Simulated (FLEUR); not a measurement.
# HfCo: energy over the lowest against total spin moment, fitted and tested on a withheld row

System: HfCo, 1 Hf and 1 Co in the cell, space group Pm-3m. Cell as run: a = 3.164, b = 3.164, c = 3.164 Å, angles 90.0, 90.0, 90.0°, 2 atoms. From the study “Fixed-spin-moment curve of HfCo with FLEUR”.

Method: PBE; all-electron FLAPW, Dirac cores, scalar-relativistic bands (FLEUR MaX-R8.1). Settings shared by all rows: kmax 3.6 1/bohr, hist occupations, smearing width 0.05 eV, 10×10×10 k-mesh.

Results; the value marked ? is withheld:

```
total spin moment (μB a cell)  energy over the lowest (meV a cell)
                            0                                    ?
                        0.173                                 38.4
                        0.345                                 27.5
                        0.518                                 13.0
                         0.69                                  2.0
                      0.78074                                  0.0
                        0.863                                  0.7
                        1.036                                 11.0
                        1.208                                 56.5
                        1.381                                130.3
```

**Question.** Choose a law, fit it, and give the withheld energy over the lowest (total spin moment = 0 μB a cell).

**Law.** Time reversal makes the energy at fixed moment even in the moment, so it is expanded as a Landau series in M². In symbols, E = c0 + c2 M² + c4 M⁴ + c6 M⁶, with energy over the lowest in meV a cell.

**Fit.** Least squares on 9 rows gives c0 = 42.05, c2 = -133.767, c4 = 107.816 and c6 = -6.9825.

```
total spin moment (μB a cell)  computed     fit  computed − fit
                        0.173      38.4   38.14            0.26
                        0.345      27.5   27.64           -0.14
                        0.518      13.0   13.78           -0.78
                         0.69       2.0    2.05           -0.05
                      0.78074       0.0   -1.01            1.01
                        0.863       0.7   -0.66            1.36
                        1.036      11.0   14.05           -3.05
                        1.208      56.5   54.74            1.76
                        1.381     130.3  130.65           -0.35
```

The fit has a minimum at M = 0.814 μB a cell. Its quadratic term is negative, which makes M = 0 a maximum of the fitted curve.

**Prediction.** At total spin moment = 0 μB a cell the law predicts 42.05 meV a cell. The computed value is 42.4 meV a cell, 0.35 above the prediction (0.8 % of it). The row lies beyond the fitted rows, so this is an extrapolation. The miss is smaller than the rms residual of the fit, 1.34.

Wall times in the study that this comes from, which may hold more runs than are used here (FLEUR, SCF, HfCo, 2 atoms, k-mesh 10×10×10), all on 4 MPI ranks of AMD EPYC 9R45 (Zen 5), shared host:

| level | runs | wall time |
| --- | --- | --- |
| PBE, LAPW, spin-polarised | 9 | 10 to 17 s each |
| PBE, LAPW | 1 | 7.4 s |

[Logs and program files are shortened in this print: banners, set-up blocks, solver, clock and traceback lines can be left out without a mark of their own.]

[Logs are printed without paths, hosts, clocks, repeated set-up lines and the standing remarks that a program may print on its own settings, such as how far it seeks lower states.]

[Hosts, paths, dates, database ids (printed as entryN), source tags and the programs' standing remarks are cut or masked in the printed files.]

[Where a cell is said to come from a database of computed structures, the database is the Materials Project.]
